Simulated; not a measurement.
# Charge state −2 of V_Al-V_N in AlN (F-43m)

One charge state (−2) of a complex in AlN (F-43m), run in a cell of 54 host atoms with 1 Al and 1 N taken out.

Program: an electronic-structure code. Level of theory: plane-wave PAW DFT, r2SCAN; relaxation and single points of a defect supercell at fixed charge in a uniform background. Results are calculated unless marked as measured.

### 1. Set-up

The cell holds 52 atoms: 26 Al and 26 N. Its edges and angles: a = 9.269 Å, b = 9.269 Å, c = 9.269 Å, α = 60.0°, β = 60.0°, γ = 60.0°. It derives from AlN (space group F-43m). Nearest the centre at fractional (0.375, 0.542, 0.708): Al29 at 2.38 Å, N33 at 2.38 Å, Al45 at 2.38 Å, N18 at 2.38 Å, Al25 at 2.38 Å, N34 at 2.38 Å, N28 at 3.23 Å, Al32 at 3.23 Å. The cell carries charge −2.

Structure file:

```xyz
52
Lattice="0.0000 6.5542 6.5542 6.5542 0.0000 6.5542 6.5542 6.5542 0.0000" Properties=species:S:1:pos:R:3 pbc="T T T"
Al    0.0000    0.0000    0.0000
N     1.0924    1.0924    1.0924
Al    2.1847    2.1847    0.0000
N     3.2771    3.2771    1.0924
Al    4.3695    4.3695    0.0000
N     5.4618    5.4618    1.0924
Al    2.1847    0.0000    2.1847
N     3.2771    1.0924    3.2771
Al    4.3695    2.1847    2.1847
N     5.4618    3.2771    3.2771
Al    6.5542    4.3695    2.1847
N     7.6466    5.4618    3.2771
Al    4.3695    0.0000    4.3695
N     5.4618    1.0924    5.4618
Al    6.5542    2.1847    4.3695
N     7.6466    3.2771    5.4618
Al    8.7389    4.3695    4.3695
N     9.8313    5.4618    5.4618
Al    0.0000    2.1847    2.1847
N     1.0924    3.2771    3.2771
Al    2.1847    4.3695    2.1847
N     3.2771    5.4618    3.2771
Al    4.3695    6.5542    2.1847
N     5.4618    7.6466    3.2771
Al    2.1847    2.1847    4.3695
N     3.2771    3.2771    5.4618
Al    4.3695    4.3695    4.3695
N     5.4618    5.4618    5.4618
Al    6.5542    6.5542    4.3695
Al    4.3695    2.1847    6.5542
N     5.4618    3.2771    7.6466
Al    6.5542    4.3695    6.5542
N     7.6466    5.4618    7.6466
N     9.8313    7.6466    7.6466
Al    0.0000    4.3695    4.3695
N     1.0924    5.4618    5.4618
Al    2.1847    6.5542    4.3695
N     3.2771    7.6466    5.4618
Al    4.3695    8.7389    4.3695
N     5.4618    9.8313    5.4618
Al    2.1847    4.3695    6.5542
N     3.2771    5.4618    7.6466
Al    4.3695    6.5542    6.5542
N     5.4618    7.6466    7.6466
Al    6.5542    8.7389    6.5542
N     7.6466    9.8313    7.6466
Al    4.3695    4.3695    8.7389
N     5.4618    5.4618    9.8313
Al    6.5542    6.5542    8.7389
N     7.6466    7.6466    9.8313
Al    8.7389    8.7389    8.7389
N     9.8313    9.8313    9.8313
```

Known beforehand: the electronic dielectric constant, 4.64, and the static one, 8.51, computed on the host (DFPT, PBEsol, on the r2SCAN cell), and a cell off the functional's own equilibrium shifts the ionic part.

The cell's shortest repeat is 9.3 Å.

### 2. Relaxation, r2SCAN

Each atom starts 0.05 Å or so off its site in a random direction: a symmetric start keeps its symmetry, and would miss off-centre moves and Jahn–Teller distortions. Forces are taken at one point at (¼, ¼, ¼). The cell holds 2 electrons more than the neutral one, with a uniform background that keeps it neutral on the whole.

File qm2.relax/input.yaml:

```yaml
crystal:
  lattice:
    - [0.0, 2.18472995, 2.18472995]
    - [2.18472995, 0.0, 2.18472995]
    - [2.18472995, 2.18472995, 0.0]
  atoms:
    - { symbol: Al, position: [0.0, 0.0, 0.0] }
    - { symbol: "N", position: [0.25, 0.25, 0.25] }
  supercell: [3, 3, 3]
  defects: [{ vacancy: 34 }, { vacancy: 29 }]
total_charge: -2
basis:
  ecutwfc: 500
  xc_grid: 2
hamiltonian:
  xc: r2scan
  pseudopotentials: { kind: paw, paw: { folder: soft_1 } }
kpoints:
  mp_grid: { grid: [1, 1, 1], shift: [0.25, 0.25, 0.25] }
scf:
  occupations: { method: fixed }
  max_iter: 80
output:
  forces: true
  charged_corrections:
    epsilon: 4.64
    static_epsilon: 8.51
    defect_position: [0.375, 0.541667, 0.708333]
relax:
  f_tol: 0.02
  max_steps: 80
  random_displacement: { amplitude: 0.05, seed: 6713 }
checkpoint:
  write: "../qm2.relax.run"
  compress: false
  write_wavefunctions: true
  write_every: 100000
```

Launch:

```console
dft run input.yaml --threads 4 --pin off --max-ram 7536MiB --backend cpu --events-out ev --progress --plain --runs-dir out
```

Numbers of over 12 decimals in the logs are rounded to 6 here.

What it wrote:

```text
[... repeated set-up lines and file paths are left out, and long positions are rounded to six places ...]
Engine: dft, aarch64-unknown-linux-gnu
Pseudopotentials: kind: paw
Pseudopotential: Al, paw, valence charge 3, recommended cutoff 500 eV (meta_gga), soft_1/Al.paw
Pseudopotential: N, paw, valence charge 5, recommended cutoff 500 eV (meta_gga), soft_1/N.paw
Functional definition: r2SCAN
  parameter k0 = 0.174
  parameter k1 = 0.065
  parameter a1 = 4.9479
  exchange = r2scan_x(k0 = k0, k1 = k1, a1 = a1)
  correlation = r2scan_c
Crystal: 52 atoms, lattice volume = 563.102 Å³
Basis set: ecut = 500 eV, 14331 PW (Γ), exchange–correlation on 144×144×144 points (8 copies of the dense FFT grid, shifted against one another)
Bands: 157, of which v1, the nominal top of the filled ones, is band 105 counted from 1 (104 counted from 0)
Symmetry: 1 space group operations
k-points: 1
Non-local potential: Al, projectors of the file, l = 0: 2, l = 1: 2, l = 2: 1
Non-local potential: N, projectors of the file, l = 0: 2, l = 1: 2, l = 2: 1
PAW form: soft (Blöchl's): semilocal exchange-correlation on the pseudo side does not see the compensation charge
PAW frozen core: Al, regenerated for the run's functional (the file was generated under x = pbe(κ = 0.804, μ = 0.219515), c = pbe(β = 0.066725))
PAW frozen core: N, regenerated for the run's functional (the file was generated under x = pbe(κ = 0.804, μ = 0.219515), c = pbe(β = 0.066725))
PAW one-centre angular grid: Al, 302 points (default); XC on 160 Gauss nodes
PAW one-centre angular grid: N, 302 points (default); XC on 160 Gauss nodes
Initial density: superposition of atomic densities (chi_scale 0.1, normalization cell, long waves kept (reshape's long-wave potential 0.15 eV rms))
Initial wavefunctions: pseudopotential atomic-orbital guess
Functional: x = r2scan, c = r2scan; τ floored in thin density (d = 2e-4 eV/Å³)
SCF iter   1: F=—  HF=-24133.144291 eV  |F-HF|=—  |Δ(HF+E_count)|=         —  Δρ=1.23e-1  dr2=1.09e2  dr2_τ=1.32e1  ethr=3.10e-3  ⟨swp⟩=4.0  Hψ=517  notcnv=0  defer=49
preconditioner: auto → Resta (q_TF=auto, 2.315 Å⁻¹)  ε∞=3.3  [insulator: Δε(μ)=3.337 eV  Ē_g=14.882 eV  n_scr=112 (ndim 8)  ℏωp=22.7 eV  f_vac=0.000  ε∞_Penn≈3.3]
SCF iter   2: F=—  HF=-24108.634452 eV  |F-HF|=—  |Δ(HF+E_count)|=    2.45e1  Δρ=4.61e-2  dr2=8.00e0  dr2_τ=2.42e0  ethr=3.10e-3  ⟨swp⟩=4.0  Hψ=349  notcnv=0  defer=49
SCF iter   3: F=—  HF=-24110.790494 eV  |F-HF|=—  |Δ(HF+E_count)|=    2.16e0  Δρ=2.32e-2  dr2=2.07e0  dr2_τ=1.19e-1  ethr=3.10e-3  ⟨swp⟩=3.0  Hψ=217  notcnv=0  defer=49
SCF iter   4: F=—  HF=-24111.093194 eV  |F-HF|=—  |Δ(HF+E_count)|=   3.03e-1  Δρ=7.19e-3  dr2=3.37e-1  dr2_τ=4.89e-2  ethr=9.84e-4  ⟨swp⟩=2.0  Hψ=195  notcnv=0  defer=49
SCF iter   5: F=—  HF=-24111.030069 eV  |F-HF|=—  |Δ(HF+E_count)|=   6.31e-2  Δρ=1.42e-3  dr2=8.42e-3  dr2_τ=8.35e-4  ethr=1.61e-4  ⟨swp⟩=2.0  Hψ=249  notcnv=0  defer=50
SCF iter   6: F=—  HF=-24111.031962 eV  |F-HF|=—  |Δ(HF+E_count)|=   1.89e-3  Δρ=4.13e-4  dr2=1.07e-3  dr2_τ=8.80e-5  ethr=4.01e-6  ⟨swp⟩=2.0  Hψ=191  notcnv=0  defer=50
SCF iter   7: F=—  HF=-24111.032039 eV  |F-HF|=—  |Δ(HF+E_count)|=   7.66e-5  Δρ=1.62e-4  dr2=1.52e-4  dr2_τ=2.08e-5  ethr=5.12e-7  ⟨swp⟩=2.0  Hψ=214  notcnv=0  defer=50
SCF iter   8: F=-24111.032026 eV  HF=-24111.032028 eV  |F-HF|=1.65e-6  |Δ(HF+E_count)|=   1.13e-5  Δρ=3.47e-5  dr2=6.22e-6  dr2_τ=7.53e-7  ethr=4.76e-9  ⟨swp⟩=3.0  Hψ=584  notcnv=0
SCF 1 converged in 8 iterations: F = -24111.032026 eV  dr2 = 6.22e-6
  greatest PAW one-centre occupation: 0.804 electrons in one spin orbital (limit 2), on the N atom at site 39 (counted from 0), in its partial waves of l = 0
relax step   1: F+E_penalty+E_count = -24111.03202606 eV  Δ(F+E_penalty+E_count) = +0.000e0 eV  max|allowed force component| = 2.970e0 eV/Å  Δτ_max = 0.0000 Å  (8 SCF iters, dr2 threshold 1.00e-5 eV, accepted)
[... the SCF cycles and remarks between the steps are left out from here to the last step ...]
relax step   2: F+E_penalty+E_count = -24113.12247239 eV  Δ(F+E_penalty+E_count) = -2.090e0 eV  max|allowed force component| = 1.481e0 eV/Å  Δτ_max = 0.1304 Å  (6 SCF iters, dr2 threshold 1.00e-4 eV, accepted)
relax step   3: F+E_penalty+E_count = -24113.85507132 eV  Δ(F+E_penalty+E_count) = -7.326e-1 eV  max|allowed force component| = 1.682e-1 eV/Å  Δτ_max = 0.0705 Å  (6 SCF iters, dr2 threshold 1.00e-4 eV, accepted)
relax step   4: F+E_penalty+E_count = -24113.86077623 eV  Δ(F+E_penalty+E_count) = -5.705e-3 eV  max|allowed force component| = 8.956e-2 eV/Å  Δτ_max = 0.0315 Å  (6 SCF iters, dr2 threshold 1.77e-6 eV, accepted)
relax step   5: F+E_penalty+E_count = -24113.86307944 eV  Δ(F+E_penalty+E_count) = -2.303e-3 eV  max|allowed force component| = 1.608e-2 eV/Å  Δτ_max = 0.0137 Å  (5 SCF iters, dr2 threshold 5.01e-7 eV, accepted)
iter 1 solved again at ethr=2.06e-10 eV; its pass at ethr=3.10e-3 eV (dr2=4.33e-7 eV) is discarded
SCF iter   1: F=—  HF=-24113.863080 eV  |F-HF|=—  |Δ(HF+E_count)|=         —  Δρ=8.21e-6  dr2=4.33e-7  dr2_τ=5.38e-8  ethr=2.06e-10  ⟨swp⟩=1.0  Hψ=371  notcnv=0  defer=47
SCF iter   2: F=-24113.863080 eV  HF=-24113.863080 eV  |F-HF|=9.31e-9  |Δ(HF+E_count)|=   5.20e-8  Δρ=3.71e-6  dr2=9.91e-8  dr2_τ=7.73e-9  ethr=4.76e-11  ⟨swp⟩=3.0  Hψ=459  notcnv=0
SCF 6 converged in 2 iterations: F = -24113.863080 eV  dr2 = 9.91e-8
relax step   6: F+E_penalty+E_count = -24113.86307956 eV  Δ(F+E_penalty+E_count) = -1.246e-7 eV  max|allowed force component| = 1.611e-2 eV/Å  Δτ_max = 0.0000 Å  (2 SCF iters, accepted)
NSCF: frozen V_eff on 1 k-points
the band table was solved once a step of the walk had ended and its energy, with any forces and stress, was formed, with the checks that follow a solve (955 applications of the Hamiltonian). They found nothing against the state; [...]
iter 1 solved again at ethr=4.72e-11 eV; its pass at ethr=3.10e-3 eV (dr2=9.91e-8 eV) is discarded
SCF iter   1: F=—  HF=-24113.863080 eV  |F-HF|=—  |Δ(HF+E_count)|=         —  Δρ=3.71e-6  dr2=9.91e-8  dr2_τ=7.73e-9  ethr=4.72e-11  ⟨swp⟩=1.0  Hψ=438  notcnv=0
SCF iter   2: F=-24113.863080 eV  HF=-24113.863080 eV  |F-HF|=9.63e-9  |Δ(HF+E_count)|=   1.22e-8  Δρ=2.41e-6  dr2=3.90e-8  dr2_τ=6.91e-10  ethr=4.72e-11  ⟨swp⟩=3.0  Hψ=348  notcnv=0
SCF 7 converged in 2 iterations: F = -24113.863080 eV  dr2 = 3.90e-8
NSCF: frozen V_eff on 1 k-points
the band table was solved once a step of the walk had ended and its energy, with any forces and stress, was formed, with the checks that follow a solve (643 applications of the Hamiltonian). They found nothing against the state; [...]
SCF converged after 2 iterations
Free energy (F): -24113.863080 eV
Harris-Foulkes:  -24113.863080 eV  (|F-HF|=9.63e-9)
Internal energy: -24113.863080 eV  (E = F + TS)
E sigma→0 (E₀):  -24113.863080 eV
Fermi energy:    7.868228 eV
--- Per-component energies (eV) ---
  E_band       = 231.126503
  E_kinetic    = 4125.290795
  E_local      = -5916.125241  (includes V_loc(G=0)·N_el)
  E_nonlocal   = 1137.957974
  E_hartree    = 2222.634878
  E_xc         = -2516.941633
  E_vxc        = -3083.726343  (∫ρ·V_xc dr)
  E_paw        = -15731.931689  (= ΣΔE_a)
  E_vpaw       = -642.273776  (= ΣTr[D̂ρ^β])
  E_aug_tail   = -0.000121  (compensation charges beyond the density's cutoff)
  E_vtau       = 164.733345  (kinetic-family band-sum trace: ∫τ·v_τ [+ j·A + Jᵃ·Aᵃ] dr)
  E_ewald      = -7432.416548
  E_core_change = -2.331495  (= ΣΔE_core)
  E_smearing   = -0.000000  (= −TS)
  E_closure    = 0.000000  (closes the sum)
  E_deformation_potential = -33.121952  (in the stress; not in F)
  Σ components = -24113.863080   (vs F -24113.863080, Δ=0.00e0)
--- Forces (eV/Å), atoms counted from 1 ---
  atom   1  Al    -0.00238019     0.00591189    -0.00220225
  atom   2  N      0.00197444    -0.00475754     0.00246876
  [... 10 atoms left out ...]
  atom  13  Al    -0.00289055     0.00565648     0.00185017
  [... 4 atoms left out ...]
  atom  18  N     -0.00517632    -0.01189087    -0.00200781
  [... 6 atoms left out ...]
  atom  25  Al    -0.00254214     0.00022203     0.00241042
  [... 3 atoms left out ...]
  atom  29  Al     0.00328313     0.01368281     0.00377188
  atom  30  Al     0.00475275     0.01438145     0.00625248
  [... 2 atoms left out ...]
  atom  33  N     -0.00237402    -0.00706029     0.00315445
  atom  34  N     -0.00547006    -0.00642900    -0.00090246
  [... 10 atoms left out ...]
  atom  45  Al     0.00208374     0.00086511    -0.00565424
  [... 3 atoms left out ...]
  atom  49  Al     0.00488303     0.00580848    -0.00434429
  [... 1 atom left out ...]
  atom  51  Al     0.00480296     0.00855842    -0.00052213
  [... 1 atom left out ...]
  max |Σ_I F_I| component: 1.77e-2 eV/Å
--- Charged-cell corrections in eV (Makov–Payne, q = -2.000 e, ε = 8.510) ---
  F (periodic)     = -24113.863080  (uncorrected; the corrections below are reported, never added to it)
  E_corr1          = +1.183667  (monopole, q²α_M/2εL)
  F Makov-Payne    = -24112.679413  (F + E_corr1; no measured alignment; for a localised charge, not one spread in a band: unchecked)
  no potential alignment in this run, which stands beside a crystal: run the host's input off dft write-host-input, and read the two finished runs by dft place-levels (neither reads a slab, a wire or a sheet, whose cell leaves a vacuum)
--- Band table (eV) ---
  k-point 0: bands = ["-9.4222", "-8.7007", "-8.3523", "-8.3392", [... 149 left out ...] "17.4765", "17.4842", "17.8602", "17.9760"]
--- Relaxed structure (6 steps of the walk, 6 accepted, 0 SCFs on fresh bases) ---
  F+E_penalty+E_count = -24113.86307956 eV   max|allowed force component| = 1.611e-2 eV/Å
  atoms:
    - { symbol: Al, position: [0.001205, -0.001565, -0.000267] }
    - { symbol: N, position: [0.083687, 0.083142, 0.084320] }
    [... 10 atoms left out ...]
    - { symbol: Al, position: [0.002424, 0.669482, -0.005772] }
    [... 4 atoms left out ...]
    - { symbol: N, position: [0.062806, 0.756777, 0.758319] }
    [... 6 atoms left out ...]
    - { symbol: Al, position: [0.336141, 0.334302, -0.005821] }
    [... 3 atoms left out ...]
    - { symbol: Al, position: [0.335991, 0.335683, 0.669827] }
    - { symbol: Al, position: [0.334802, 0.670156, -0.006218] }
    [... 2 atoms left out ...]
    - { symbol: N, position: [0.424345, 0.756746, 0.396734] }
    - { symbol: N, position: [0.424731, 0.758795, 0.758599] }
    [... 10 atoms left out ...]
    - { symbol: Al, position: [0.660354, 0.334303, 0.669985] }
    [... 3 atoms left out ...]
    - { symbol: Al, position: [0.660291, 0.669460, 0.336331] }
    [... 1 atom left out ...]
    - { symbol: Al, position: [0.659952, 0.670159, 0.668680] }
    [... 1 atom left out ...]
```

Run time: 46 s. Hardware: 4 threads of Arm Neoverse V1, shared host; peak memory 1.1 GiB.

Step by step:

```
step  energy less that of the first step (eV)  largest force component (eV/Å)
   1                                   0.0000                          2.9701
   2                                  -2.0904                          1.4811
   3                                  -2.8230                          0.1682
   4                                  -2.8288                          0.0896
   5                                  -2.8311                          0.0161
   6                                  -2.8311                          0.0161
```

The atoms that moved most (Å, from the sites as typed, ahead of the random displacement, the mean shift of all atoms taken out):

```
atom      dx      dy      dz  length
 N34   0.107   0.104   0.107   0.183
 N18   0.092  -0.085  -0.094   0.157
 N33  -0.094  -0.086   0.091   0.156
Al21  -0.023   0.036  -0.037   0.056
 Al5  -0.036   0.036  -0.023   0.056
Al30  -0.025  -0.037   0.029   0.053
Al51   0.029  -0.036  -0.025   0.053
Al29   0.029   0.033   0.029   0.053
```

The largest force component ends at 0.0161 eV/Å, within the tolerance of 0.02 eV/Å. The energy fell by 2.83 eV, counted from the randomly displaced start.

The atoms nearest to the centre after the run:

```
atom  distance (Å)
Al29         2.325
Al45         2.340
Al25         2.343
 N33         2.522
 N18         2.525
 N34         2.561
Al32         3.191
Al17         3.193
Al49         3.196
Al13         3.201
Al51         3.204
Al30         3.206
 N28         3.211
 N12         3.212
 N44         3.218
  N8         3.223
```

(Continued in part 2 of 2.)

[Logs are printed without paths, hosts, clocks, repeated set-up lines and the standing remarks that a program may print on its own settings, such as how far it seeks lower states.]

[Hosts, paths, dates, database ids (printed as entryN), source tags and the programs' standing remarks are cut or masked in the printed files.]

[A defect's name tells the site on which it was built; relaxed atoms can leave that site.]

[For some hosts the program warned that the k-mesh of the response run may be too coarse for force constants and the static dielectric constant; such warnings are not shown here.]
